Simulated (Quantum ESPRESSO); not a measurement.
# Bands by layer and vacuum level of bilayer GeS2

Wanted: the bands by layer, the work function or ionisation potential, and valence spectra of bilayer GeS2.

Calculated with Quantum ESPRESSO 7.5; DFT, PBEsol, plane waves, ultrasoft GBRV pseudopotentials, scalar-relativistic.

## Step 1: Set-up

It takes space group P4_2/nmc (No. 137, tetragonal). The conventional cell has a = 3.487 Å, b = 3.487 Å, c = 11.380 Å, α = 90.00°, β = 90.00°, γ = 90.00°. Nearest to Ge lie 4 S at 2.24 Å. Nearest to S lie 2 Ge at 2.24 Å. Farther neighbours and most contacts between anions are not listed.

## Step 2: The crystal that the slab is cut from

The crystal itself, as given and without relaxation, is the reference for what the surface changes.

Input file scf.in:

```
&control
  calculation = 'scf'
  prefix = 'pes'
  outdir = './tmp'
  pseudo_dir = './pp'
  tprnfor = .true.
  tstress = .true.
/
&system
  ibrav = 0
  nat = 6
  ntyp = 2
  ecutwfc = 40.0
  ecutrho = 200.0
  occupations = 'smearing'
  nbnd = 30
  smearing = 'fd'
  degauss = 0.00147
/
&electrons
  conv_thr = 6e-09
  mixing_beta = 0.5
  electron_maxstep = 120
/
ATOMIC_SPECIES
Ge 72.6300 ge_pbesol_v1.4.uspp.F.UPF
S 32.0600 s_pbesol_v1.4.uspp.F.UPF
CELL_PARAMETERS angstrom
 3.487349550 0.000000000 0.000000000
 0.000000000 3.487349550 0.000000000
 0.000000000 0.000000000 11.380426210
ATOMIC_POSITIONS crystal
Ge 0.500000000 0.500000000 0.000000000
Ge 0.000000000 0.000000000 0.500000000
S 0.500000000 0.000000000 0.123456340
S 0.500000000 0.000000000 0.623456340
S 0.000000000 0.500000000 0.376543660
S 0.000000000 0.500000000 0.876543660
K_POINTS automatic
8 8 2 0 0 0
```

Run with:

```console
$ OMP_NUM_THREADS=1 mpirun -n 8 pw.x -nk 8 -in scf.in > scf.out
```

The log of the run:

```text
Program PWSCF v.7.5 starts

     This program is part of the open-source Quantum ESPRESSO suite
     for quantum simulation of materials; please cite
         "P. Giannozzi et al., J. Phys.:Condens. Matter 21 395502 (2009);
         "P. Giannozzi et al., J. Phys.:Condens. Matter 29 465901 (2017);
         "P. Giannozzi et al., J. Chem. Phys. 152 154105 (2020);
          URL
     in publications or presentations arising from this work. More details at

     Parallel version (MPI & OpenMP), running on       8 processor cores
     Number of MPI processes:                 8
     Threads/MPI process:                     1

     MPI processes distributed on     1 nodes
     10026 MiB available memory on the printing compute node when the environment starts

     Current dimensions of program PWSCF are:
     Max number of different atomic species (ntypx) = 10
     Max number of k-points (npk) =  40000
     Max angular momentum in pseudopotentials (lmaxx) =  4
     Message from routine setup:
     using ibrav=0 with symmetry is DISCOURAGED, use correct ibrav instead

     K-points division:     npool     =       8
     Subspace diagonalization in iterative solution of the eigenvalue problem:
     a serial algorithm will be used

     G-vector sticks info
     --------------------
     sticks:   dense  smooth     PW     G-vecs:    dense   smooth      PW
     Sum         681     553    177                44529    32007    5465

     Using Slab Decomposition

     bravais-lattice index     =            0
     lattice parameter (alat)  =       6.5901  a.u.
     unit-cell volume          =     933.9983 (a.u.)^3
     number of atoms/cell      =            6
     number of atomic types    =            2
     number of electrons       =        52.00
     number of Kohn-Sham states=           30
     kinetic-energy cutoff     =      40.0000  Ry
     charge density cutoff     =     200.0000  Ry
     scf convergence threshold =      6.0E-09
     mixing beta               =       0.5000
     number of iterations used =            8  plain     mixing
     Exchange-correlation= SLA  PW   PSX  PSC
                           (   1   4  10   8   0   0   0)

     celldm(1)=   6.590136  celldm(2)=   0.000000  celldm(3)=   0.000000
     celldm(4)=   0.000000  celldm(5)=   0.000000  celldm(6)=   0.000000

     crystal axes: (cart. coord. in units of alat)
               a(1) = (   1.000000   0.000000   0.000000 )
               a(2) = (   0.000000   1.000000   0.000000 )
               a(3) = (   0.000000   0.000000   3.263345 )

     reciprocal axes: (cart. coord. in units 2 pi/alat)
               b(1) = (  1.000000  0.000000  0.000000 )
               b(2) = (  0.000000  1.000000  0.000000 )
               b(3) = (  0.000000  0.000000  0.306434 )

     PseudoPot. # 1 for Ge read from file:
     ./pp/ge_pbesol_v1.4.uspp.F.UPF
     Pseudo is Ultrasoft + core correction, Zval = 14.0
     Generated by new atomic code, or converted to UPF format
     Using radial grid of  873 points,  6 beta functions with:
                l(1) =   0
                l(2) =   0
                l(3) =   1
                l(4) =   1
                l(5) =   2
                l(6) =   2
     Q(r) pseudized with  8 coefficients,  rinner =    1.400   1.400   1.400
                                                       1.400   1.400

     PseudoPot. # 2 for S  read from file:
     ./pp/s_pbesol_v1.4.uspp.F.UPF
     Pseudo is Ultrasoft + core correction, Zval =  6.0
     Generated by new atomic code, or converted to UPF format
     Using radial grid of  907 points,  6 beta functions with:
                l(1) =   0
                l(2) =   0
                l(3) =   1
                l(4) =   1
                l(5) =   2
                l(6) =   2
     Q(r) pseudized with  8 coefficients,  rinner =    1.300   1.300   1.300
                                                       1.300   1.300

     atomic species   valence    mass     pseudopotential
     Ge               14.00    72.63000     Ge( 1.00)
     S                 6.00    32.06000     S ( 1.00)

     16 Sym. Ops., with inversion, found ( 8 have fractional translation)

   Cartesian axes

     site n.     atom                  positions (alat units)
         1        Ge     tau(   1) = (   0.5000000   0.5000000   0.0000000  )
         2        Ge     tau(   2) = (   0.0000000   0.0000000   1.6316727  )
         3        S      tau(   3) = (   0.5000000   0.0000000   0.4028807  )
         4        S      tau(   4) = (   0.5000000   0.0000000   2.0345534  )
         5        S      tau(   5) = (   0.0000000   0.5000000   1.2287920  )
         6        S      tau(   6) = (   0.0000000   0.5000000   2.8604647  )

     number of k points=    30  Fermi-Dirac smearing, width (Ry)=  0.0015
                       cart. coord. in units 2pi/alat
        k(    1) = (   0.0000000   0.0000000   0.0000000), wk =   0.0156250
        k(    2) = (   0.0000000   0.0000000  -0.1532170), wk =   0.0156250
        k(    3) = (   0.0000000   0.1250000   0.0000000), wk =   0.0625000
        k(    4) = (   0.0000000   0.1250000  -0.1532170), wk =   0.0625000
        k(    5) = (   0.0000000   0.2500000   0.0000000), wk =   0.0625000
        k(    6) = (   0.0000000   0.2500000  -0.1532170), wk =   0.0625000
        k(    7) = (   0.0000000   0.3750000   0.0000000), wk =   0.0625000
        k(    8) = (   0.0000000   0.3750000  -0.1532170), wk =   0.0625000
        k(    9) = (   0.0000000  -0.5000000   0.0000000), wk =   0.0312500
        k(   10) = (   0.0000000  -0.5000000  -0.1532170), wk =   0.0312500
        k(   11) = (   0.1250000   0.1250000   0.0000000), wk =   0.0625000
        k(   12) = (   0.1250000   0.1250000  -0.1532170), wk =   0.0625000
        k(   13) = (   0.1250000   0.2500000   0.0000000), wk =   0.1250000
        k(   14) = (   0.1250000   0.2500000  -0.1532170), wk =   0.1250000
        k(   15) = (   0.1250000   0.3750000   0.0000000), wk =   0.1250000
        k(   16) = (   0.1250000   0.3750000  -0.1532170), wk =   0.1250000
[...]
k(   23) = (   0.2500000  -0.5000000   0.0000000), wk =   0.0625000
        k(   24) = (   0.2500000  -0.5000000  -0.1532170), wk =   0.0625000
        k(   25) = (   0.3750000   0.3750000   0.0000000), wk =   0.0625000
        k(   26) = (   0.3750000   0.3750000  -0.1532170), wk =   0.0625000
        k(   27) = (   0.3750000  -0.5000000   0.0000000), wk =   0.0625000
        k(   28) = (   0.3750000  -0.5000000  -0.1532170), wk =   0.0625000
        k(   29) = (  -0.5000000  -0.5000000   0.0000000), wk =   0.0156250
[...]
Davidson diagonalization with overlap
     ethr =  3.91E-11,  avg # of iterations =  4.7

     total cpu time spent up to now is       19.8 secs

     total energy              =    -522.55373570 Ry
     estimated scf accuracy    <       0.00000008 Ry

     iteration # 10     ecut=    40.00 Ry     beta= 0.50
     Davidson diagonalization with overlap
     ethr =  3.91E-11,  avg # of iterations =  3.0

     total cpu time spent up to now is       21.4 secs

     End of self-consistent calculation

          k = 0.0000 0.0000 0.0000 (  4011 PWs)   bands (ev):

   -19.9837 -19.9837 -19.9715 -19.9715 -19.9715 -19.9715 -19.9480 -19.9480
   -19.9020 -19.9020  -9.7858  -9.6510  -7.7646  -7.4430  -1.4620  -0.5266
     1.8536   1.8536   1.9762   1.9762   2.2113   3.8749   4.5168   4.5168
     4.8322   4.8322   6.1206   6.8375   7.0744   7.1060

          k = 0.0000 0.0000-0.1532 (  4012 PWs)   bands (ev):

   -19.9837 -19.9837 -19.9715 -19.9715 -19.9715 -19.9715 -19.9480 -19.9480
   -19.9020 -19.9020  -9.7223  -9.7223  -7.6030  -7.6030  -1.0511  -1.0511
     1.8689   1.8689   1.9584   1.9584   3.0099   3.0099   4.5742   4.5742
     4.7727   4.7727   6.7080   6.7080   6.9639   6.9639

          k = 0.0000 0.1250 0.0000 (  4009 PWs)   bands (ev):

   -19.9826 -19.9826 -19.9719 -19.9719 -19.9714 -19.9714 -19.9469 -19.9469
   -19.9030 -19.9030  -9.6548  -9.5233  -7.7018  -7.4011  -1.5059  -0.8233
     1.0820   1.3527   1.9269   2.0435   2.3705   3.6100   4.2042   4.2813
     4.5799   4.8756   6.5377   6.9954   7.9436   7.9551

          k = 0.0000 0.1250-0.1532 (  4010 PWs)   bands (ev):

   -19.9826 -19.9826 -19.9719 -19.9719 -19.9714 -19.9714 -19.9469 -19.9469
   -19.9030 -19.9030  -9.5954  -9.5903  -7.5576  -7.5429  -1.2492  -1.1238
     1.0723   1.3423   1.9403   2.0280   2.7594   3.1821   4.0471   4.5196
     4.6279   4.8262   6.7029   6.9223   7.8991   7.9206

          k = 0.0000 0.2500 0.0000 (  4025 PWs)   bands (ev):

   -19.9848 -19.9848 -19.9710 -19.9710 -19.9688 -19.9688 -19.9433 -19.9433
   -19.9055 -19.9055  -9.2886  -9.1698  -7.5535  -7.3199  -1.9590  -1.7855
     0.3037   0.8870   2.1160   2.1471   2.2122   2.9092   3.6378   3.7289
     4.7467   4.9816   6.7551   6.9941   9.1179   9.2726

          k = 0.0000 0.2500-0.1532 (  4008 PWs)   bands (ev):

   -19.9848 -19.9848 -19.9710 -19.9710 -19.9688 -19.9688 -19.9433 -19.9433
[...]
4.7712   4.9571   6.5413   7.0985   9.1065   9.3605

          k = 0.0000 0.3750 0.0000 (  3988 PWs)   bands (ev):

[...]
4.9479   5.0804   6.7099   6.8492   9.1257   9.4421

          k = 0.0000 0.3750-0.1532 (  3972 PWs)   bands (ev):

[...]
4.9513   5.0774   6.5265   7.1044   9.1201   9.5123

          k = 0.0000-0.5000 0.0000 (  4006 PWs)   bands (ev):

[...]
5.0814   5.0814   6.6809   6.6809   9.4086   9.4086

          k = 0.0000-0.5000-0.1532 (  3996 PWs)   bands (ev):

[...]
5.0813   5.0813   6.8107   6.8107   9.4886   9.4886

          k = 0.1250 0.1250 0.0000 (  4019 PWs)   bands (ev):

[...]
4.2831   4.5881   7.3447   7.7561   8.1550   8.3829

          k = 0.1250 0.1250-0.1532 (  4004 PWs)   bands (ev):

[...]
4.5590   4.5590   7.5283   7.5283   8.2608   8.2608

          k = 0.1250 0.2500 0.0000 (  4000 PWs)   bands (ev):

[...]
4.3499   4.6271   7.6498   7.7041   9.2751   9.3430

          k = 0.1250 0.2500-0.1532 (  3998 PWs)   bands (ev):

[...]
4.3758   4.5979   7.4121   7.9064   9.2739   9.4581

          k = 0.1250 0.3750 0.0000 (  3973 PWs)   bands (ev):

[...]
4.5091   4.7069   7.3956   7.4900   9.3090   9.5883

          k = 0.1250 0.3750-0.1532 (  3988 PWs)   bands (ev):

[...]
4.5508   4.6482   7.2550   7.7285   9.1133   9.5454

          k = 0.1250-0.5000 0.0000 (  3978 PWs)   bands (ev):

[...]
k = 0.1250-0.5000-0.1532 (  3984 PWs)   bands (ev):

[...]
k = 0.2500 0.2500 0.0000 (  3973 PWs)   bands (ev):

[...]
k = 0.2500 0.2500-0.1532 (  3990 PWs)   bands (ev):

[...]
k = 0.2500 0.3750 0.0000 (  3978 PWs)   bands (ev):

[...]
k = 0.2500 0.3750-0.1532 (  3976 PWs)   bands (ev):

[...]
k = 0.2500-0.5000 0.0000 (  3986 PWs)   bands (ev):

[...]
k = 0.2500-0.5000-0.1532 (  3984 PWs)   bands (ev):

[...]
k = 0.3750 0.3750 0.0000 (  3980 PWs)   bands (ev):

[...]
k = 0.3750 0.3750-0.1532 (  3988 PWs)   bands (ev):

[...]
3.5941   3.5941   7.1925   7.1925   8.7447   8.7526

          k = 0.3750-0.5000 0.0000 (  3988 PWs)   bands (ev):

[...]
3.4471   3.4471   7.1125   7.1125   8.1269   8.1269

          k = 0.3750-0.5000-0.1532 (  3984 PWs)   bands (ev):

[...]
-19.9161 -19.9161  -7.3408  -7.3408  -7.0561  -7.0561  -4.0126  -4.0126
    -0.1673  -0.1673   1.4037   1.4037   1.9216   1.9216   2.4565   2.4565
     3.4517   3.4517   7.0904   7.0904   8.4073   8.4073

          k =-0.5000-0.5000 0.0000 (  4004 PWs)   bands (ev):

   -19.9904 -19.9904 -19.9903 -19.9903 -19.9351 -19.9351 -19.9297 -19.9297
   -19.9173 -19.9173  -6.9968  -6.9968  -6.9867  -6.9867  -4.4247  -4.4247
    -0.2124  -0.2124   1.6807   1.6807   1.8967   1.8967   2.0877   2.0877
     3.2891   3.2891   7.0242   7.0242   7.7065   7.7065

          k =-0.5000-0.5000-0.1532 (  3976 PWs)   bands (ev):

   -19.9903 -19.9903 -19.9903 -19.9903 -19.9351 -19.9351 -19.9297 -19.9297
   -19.9173 -19.9173  -6.9918  -6.9918  -6.9918  -6.9918  -4.4247  -4.4247
    -0.2142  -0.2142   1.7848   1.7848   1.7848   1.7848   2.1119   2.1119
     3.2472   3.2472   7.1079   7.1079   8.2249   8.2249

     the Fermi energy is     5.5724 ev

!    total energy              =    -522.55373571 Ry
     estimated scf accuracy    <          7.9E-10 Ry
     smearing contrib. (-TS)   =      -0.00000000 Ry
     internal energy E=F+TS    =    -522.55373571 Ry

     The total energy is F=E-TS. E is the sum of the following terms:
     one-electron contribution =    -365.36213002 Ry
     hartree contribution      =     216.22707614 Ry
     xc contribution           =    -148.66746161 Ry
     ewald contribution        =    -224.75122022 Ry

     convergence has been achieved in  10 iterations

     Forces acting on atoms (cartesian axes, Ry/au):

     atom    1 type  1   force =     0.00000000    0.00000000   -0.00000000
     atom    2 type  1   force =     0.00000000    0.00000000    0.00000000
     atom    3 type  2   force =     0.00000000    0.00000000    0.00584217
     atom    4 type  2   force =     0.00000000    0.00000000    0.00584217
     atom    5 type  2   force =     0.00000000    0.00000000   -0.00584217
     atom    6 type  2   force =     0.00000000    0.00000000   -0.00584217

     Total force =     0.011684     Total SCF correction =     0.000058

     Computing stress (Cartesian axis) and pressure

          total   stress  (Ry/bohr**3)                   (kbar)     P=       -1.59
  -0.00003634   0.00000000   0.00000000           -5.35        0.00        0.00
   0.00000000  -0.00003634   0.00000000            0.00       -5.35        0.00
   0.00000000   0.00000000   0.00004036            0.00        0.00        5.94

     XML data file, charge density, pseudopotentials, collected wavefunctions

     Called by init_run:

     Called by electrons:

     Called by c_bands:

     Called by *egterg:

     Called by h_psi:
                                        0.00s GPU  (     192 calls)

     General routines

     Parallel routines

=------------------------------------------------------------------------------=
   JOB DONE.
=------------------------------------------------------------------------------=
```

Wall time 23 s (8 MPI ranks of Arm Neoverse N1, shared host); 3.1 min of CPU time.

Numbers from this step:

```yaml
free_energy: -7109.7058 eV
fermi_energy: 5.572 eV
pressure: -0.159 GPa
gap_on_the_k_mesh: 1.039 eV
```

At this level the gap is 1.04 eV on the k-mesh of the self-consistent run, which can miss the band edges.

(Continued in part 2 of 8.)

[Logs are printed without paths, hosts, clocks, repeated set-up lines and the standing remarks that a program may print on its own settings, such as how far it seeks lower states.]

[Hosts, paths, dates, database ids (printed as entryN), source tags and the programs' standing remarks are cut or masked in the printed files.]

[Maps of the electrostatic potential energy from the unnamed code leave out the sawtooth potential of an applied field or a dipole correction, so their vacuum need not be flat; work functions include it.]
